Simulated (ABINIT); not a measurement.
Planning a run of ABINIT 10.8.3 on AlPO4 (P2_1). The input:

```
acell 3*1.0 Angstrom
rprim 
  4.981947676800 0.000000000000 0.000000000000
  0.000000000000 8.271286500000 0.000000000000
  -2.419651354900 0.000000000000 4.445200511600
ntypat 3
znucl 13 15 8
natom 12
typat 1 1 2 2 3 3 3 3 3 3 3 3
xred 
  0.420469880000 0.932133480000 0.654583590000
  0.579530120000 0.432133480000 0.345416410000
  0.252002900000 0.558387370000 0.689616280000
  0.747997100000 0.058387370000 0.310383720000
  0.434498390000 0.445845930000 0.596029410000
  0.565501610000 0.945845930000 0.403970590000
  0.912471040000 0.544283100000 0.470576670000
  0.087528960000 0.044283100000 0.529423330000
  0.350937910000 0.731688160000 0.690768960000
  0.649062090000 0.231688160000 0.309231040000
  0.691226500000 0.010961970000 0.997252920000
  0.308773500000 0.510961970000 0.002747080000
pp_dirpath "pseudos"
pseudos "Al.upf, P.upf, O.upf"
ecut 36
ngkpt 2 1 2
nshiftk 1
shiftk 0 0 0
kptopt 1
chksymbreak 0
istwfk *1
occopt 1
irdwfk 1
optdriver 3
nband 318
ecuteps 3.9
inclvkb 2
awtr 1
symchi 1
indata_prefix "in"
outdata_prefix "out"
tmpdata_prefix "tmp"
```

```sh
OMP_NUM_THREADS=1 mpirun -n 4 abinit run.abi > log
```

Question: Estimate wall time and host memory on 4 MPI ranks of Arm Neoverse V1, shared host.

It took 3.3 min; on shared hardware allow 1.7 min to 6.7 min. Peak host memory was 2.7 GiB.

[Paths, hosts, dates, memory and timing lines, banners, echoed tables and standing remarks are left out of the program output.]

[Logs are printed without paths, hosts, clocks, repeated set-up lines and the standing remarks that a program may print on its own settings, such as how far it seeks lower states.]

[Runs of the session that timed out or met a known fault of the program may be left out.]

[Hosts, paths, dates, database ids (printed as entryN), source tags and the programs' standing remarks are cut or masked in the printed files.]

[G0W0 gaps are taken among the corrected bands and points alone; a level outside them can change the order at an edge.]

[Where the unnamed code stands beside ABINIT at settings called matched, ABINIT's density can come from a denser mesh and the files from another edition; pairs whose starting gaps differed by over 0.03 eV were left out, so agreement reads better than it is.]
